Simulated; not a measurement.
# AgBr (Fm-3m): thermal expansion from first principles, part 2 of 2

How much does AgBr expand with temperature?

Experimental results on record:
- volume expansion coefficient 102.3 1e-6/K near room temperature (given in “Descriptors for thermal expansion in solids”, 2017, arXiv:1701.03966)

DFT LDA, scalar-relativistic, plane waves, PAW.

So far, principal linear expansion coefficients at 298 K (× 1e-6/K): step 5 (phonons on strained cells, cutoff 487.2 eV, k-mesh 12×12×12) 41.8; step 6 (k-mesh 8×8×8, q-mesh 4×4×4) 38.7. The relaxed cell has a = 5.584 Å (conventional setting).

The database entry behind the starting cell differs from later determinations by our own check (about 0.6 % short of the room-temperature cell), so it need not match the best structure at ambient conditions.

### Step 8. Phonons on strained cells, cutoff 320 eV, q-mesh 4×4×4

Contents of input.yaml:

```yaml
crystal:
  lattice:
    - [0.0, 2.7918932098, 2.7918932098]
    - [2.7918932098, 0.0, 2.7918932098]
    - [2.7918932098, 2.7918932098, 0.0]
  atoms:
    - { symbol: Ag, position: [0.0, 0.0, 0.0] }
    - { symbol: Br, position: [0.5, 0.5, 0.5] }
kpoints:
  mp_grid: { grid: [12, 12, 12] }
hamiltonian:
  xc: lda
scf:
  occupations: { method: fixed }
output:
  eigenvalues: true
basis:
  ecutwfc: 320.0
phonons:
  method: dfpt
  qmesh: [4, 4, 4]
  temperatures: { t_max: 500.0, t_step: 25 }
  thermal_expansion: {}
```

Launch:

```sh
dft run input.yaml --threads 8 --pin off --max-ram 16384MiB --backend cpu --events-out ev --progress --plain --runs-dir out
```

Wall time 6.4 min (8 threads of Intel Xeon 6975P-C (Granite Rapids), shared host); peak memory 2.4 GiB; 45 min of CPU time.

Strained cells of the study; zero-point energy where phonons were solved; the pressures are stresses at a fixed cutoff and can carry an offset from the finite basis. Expansion cells, by row:

| cell | \|a\| (Å) | \|b\| (Å) | \|c\| (Å) | V (Å³/atom) | E - E_lowest (meV/atom) | pressure, compression positive (GPa) | gap (eV) | zero-point energy (meV/atom) |
| --- | --- | --- | --- | --- | --- | --- | --- | --- |
| 1 | 3.948 | 3.948 | 3.948 | 21.76 | 0.005 | -2.19 | 0.3937 | - |
| 2 | 3.98 | 3.98 | 3.98 | 22.29 | 2.28 | -3.553 | 0.3862 | - |
| 3 | 3.917 | 3.917 | 3.917 | 21.25 | 2.274 | -0.609 | 0.4022 | - |
| 4 | 3.948 | 3.948 | 3.948 | 21.76 | 0 | -2.189 | 0.3937 | 15.76 |
| 5 | 3.968 | 3.968 | 3.968 | 22.09 | 0.844 | -3.061 | 0.3904 | 15.15 |
| 6 | 3.997 | 3.997 | 3.997 | 22.57 | 5.447 | -4.209 | 0.3846 | 14.25 |
| 7 | 4.021 | 4.021 | 4.021 | 22.99 | 12.08 | -5.073 | 0.3836 | 13.47 |
| 8 | 3.909 | 3.909 | 3.909 | 21.12 | 3.946 | -0.199 | 0.4049 | - |
| 9 | 3.929 | 3.929 | 3.929 | 21.44 | 1.069 | -1.243 | 0.3987 | - |
| 10 | 4.053 | 4.053 | 4.053 | 23.54 | 24.39 | -6.074 | 0.3851 | - |
| 11 | 4.034 | 4.034 | 4.034 | 23.21 | 16.7 | -5.504 | 0.3839 | 13.04 |
| 12 | 4.028 | 4.028 | 4.028 | 23.1 | 14.3 | -5.291 | 0.3837 | 13.26 |

Changing the k-mesh (8×8×8 → 12×12×12) and the cutoff (487.2 → 320 eV) takes the volume expansion at 298 K from 116 to 105 × 10⁻⁶/K and B_T from 44.0 to 46.2 GPa.

### Step 9. The quasi-harmonic study, cutoff 487.2 eV, k-mesh 12×12×12

input.yaml: that of step 8 with these lines changed.

```diff
@@ -16,6 +16,4 @@
   eigenvalues: true
-basis:
-  ecutwfc: 320.0
 phonons:
-  method: dfpt
+  method: fd
   qmesh: [4, 4, 4]
```

Elapsed: 14 min, on 8 threads; peak memory 2.8 GiB.

Changing the cutoff (320 → 487.2 eV) and the phonon method (dfpt → fd) takes the volume expansion at 298 K from 105 to 116 × 10⁻⁶/K and B_T from 46.2 to 43.6 GPa.

### Step 10. The series together

Times are for 8 threads of Intel Xeon 6975P-C (Granite Rapids), shared host. The series side by side:

| no. | functional | cutoff (eV) | k-mesh | q-mesh | method | pressure (GPa) | volume expansion coefficient at 298 K (1e-6/K) | C_P at 298 K (J/mol-atom/K) | isothermal bulk modulus at 298 K (GPa) | time | memory (GiB) |
| --- | --- | --- | --- | --- | --- | --- | --- | --- | --- | --- | --- |
| 1 | lda | 487.2 | 12×12×12 | 2×2×2 | dfpt | 0 | 125.4 | 27.21 | 41.17 | 2 min | 1.3 |
| 2 | lda | 487.2 | 8×8×8 | 4×4×4 | dfpt | 0 | 116.1 | 26.98 | 44.02 | 3.5 min | 1.3 |
| 3 | lda | 320 | 12×12×12 | 4×4×4 | dfpt | 0 | 105.1 | 26.63 | 46.20 | 6.4 min | 2.4 |
| 4 | lda | 487.2 | 12×12×12 | 4×4×4 | fd | 0 | 116.3 | 26.96 | 43.64 | 14 min | 2.8 |

The runs together, line volume. Table of expansion coefficient, volume by temperature; values in 1e-6/K:

| temperature (K) | lda, 487.2, 12×12×12, 2×2×2, dfpt, 0 | lda, 487.2, 8×8×8, 4×4×4, dfpt, 0 | lda, 320, 12×12×12, 4×4×4, dfpt, 0 | lda, 487.2, 12×12×12, 4×4×4, fd, 0 |
| --- | --- | --- | --- | --- |
| 0 | 0 | 0 | 0 | 0 |
| 25 | 15.9 | 16.3 | 15.5 | 16.2 |
| 50 | 44.0 | 44.5 | 42.8 | 44.3 |
| 75 | 59.4 | 60.0 | 57.7 | 59.5 |
| 100 | 68.0 | 68.7 | 65.8 | 68.0 |
| 125 | 74.1 | 74.7 | 71.2 | 73.8 |
| 150 | 79.3 | 79.6 | 75.4 | 78.6 |
| 175 | 84.5 | 84.3 | 79.4 | 83.2 |
| 200 | 90.1 | 89.1 | 83.4 | 88.0 |
| 225 | 96.5 | 94.5 | 87.8 | 93.4 |
| 250 | 104 | 101 | 92.8 | 99.7 |
| 275 | 114 | 108 | 98.6 | 107 |
| 298 | 125 | 116 | 105 | 116 |
| 300 | 126 | 117 | 106 | 117 |
| 325 | 144 | 128 | 114 | 130 |
| 350 | 169 | 143 | 126 | 147 |
| 375 | 211 | 163 | 141 | 172 |
| 400 | 297 | 193 | 162 | 213 |
| 425 | 668 | 243 | 194 | 295 |

The runs together, line C_P. Table of heat capacity, C_P by temperature; values in J/mol-atom/K:

| temperature (K) | lda, 487.2, 12×12×12, 2×2×2, dfpt, 0 | lda, 487.2, 8×8×8, 4×4×4, dfpt, 0 | lda, 320, 12×12×12, 4×4×4, dfpt, 0 | lda, 487.2, 12×12×12, 4×4×4, fd, 0 |
| --- | --- | --- | --- | --- |
| 0 | 0 | 0 | 0 | 0 |
| 25 | 7.93 | 7.33 | 7.25 | 7.31 |
| 50 | 16.2 | 15.9 | 15.8 | 15.9 |
| 75 | 20.4 | 20.1 | 20.1 | 20.1 |
| 100 | 22.4 | 22.3 | 22.2 | 22.2 |
| 125 | 23.5 | 23.5 | 23.4 | 23.4 |
| 150 | 24.3 | 24.2 | 24.2 | 24.2 |
| 175 | 24.8 | 24.8 | 24.7 | 24.8 |
| 200 | 25.3 | 25.3 | 25.1 | 25.2 |
| 225 | 25.7 | 25.7 | 25.5 | 25.6 |
| 250 | 26.2 | 26.1 | 25.9 | 26.1 |
| 275 | 26.7 | 26.5 | 26.3 | 26.5 |
| 298 | 27.2 | 27.0 | 26.6 | 27.0 |
| 300 | 27.3 | 27.0 | 26.7 | 27.0 |
| 325 | 28.0 | 27.6 | 27.1 | 27.6 |
| 350 | 29.2 | 28.4 | 27.7 | 28.4 |
| 375 | 31.1 | 29.4 | 28.5 | 29.6 |
| 400 | 35.0 | 30.9 | 29.5 | 31.6 |
| 425 | 52.7 | 33.4 | 31.1 | 35.5 |

### Step 11. Summary of results

```json
{
  "settings of these figures": "LDA, 487.2 eV, k 12×12×12, q 4×4×4",
  "C_P at 298 K": "26.96 J/mol-atom/K",
  "entropy at 298 K": "51.95 J/mol-atom/K",
  "isothermal bulk modulus at 298 K": "43.64 GPa",
  "volume at 298 K": "22.34 Å³/atom"
}
```

**Reading.** No expansion can be quoted for AgBr: by the log the coefficient moves by up to 1385 × 10⁻⁶/K with the way the phonon sums are taken, more than any value in its table, so a denser q-mesh is needed. At some temperatures (first at 25 K) the program's own estimate of the fit error is large against the linear coefficients, so those rows are unreliable. Between 298.15 and 450 K the bulk modulus falls by 74 % and the Grüneisen parameter grows; in this range the quasi-harmonic approximation, which lacks anharmonicity at fixed volume, tends to overshoot. C_P at room temperature is 108 % of the classical 3R an atom; C_V is 99 %, and the rest is expansion work. Above 450 K the study finds no volume of rest, and gives nothing there: the quasi-harmonic free energy has lost its minimum, and the figures just below are already near that breakdown. The expansion still moved strongly between the settings tried, so its convergence is not shown. Changing the q-mesh, k-mesh, cutoff and phonon method moves the volume expansion at 298 K between 105 and 125 × 10⁻⁶/K, while the CPU time spans a factor of 7.8. The PAW files were made for PBE and are used here under another functional, for which the program regenerates the frozen cores. The cell of these runs is 8 % smaller in volume than the database cell; frequencies and all that rests on them shift with it.

[Logs are printed without paths, hosts, clocks, repeated set-up lines and the standing remarks that a program may print on its own settings, such as how far it seeks lower states.]

[Hosts, paths, dates, database ids (printed as entryN), source tags and the programs' standing remarks are cut or masked in the printed files.]

[A step with changed settings may run another functional than the one named; its input shows which.]

[Pressures of single members of a volume series are the stress at the run's cutoff; with an incomplete basis they can lie off −dE/dV of the same runs, and they are not shown converged.]
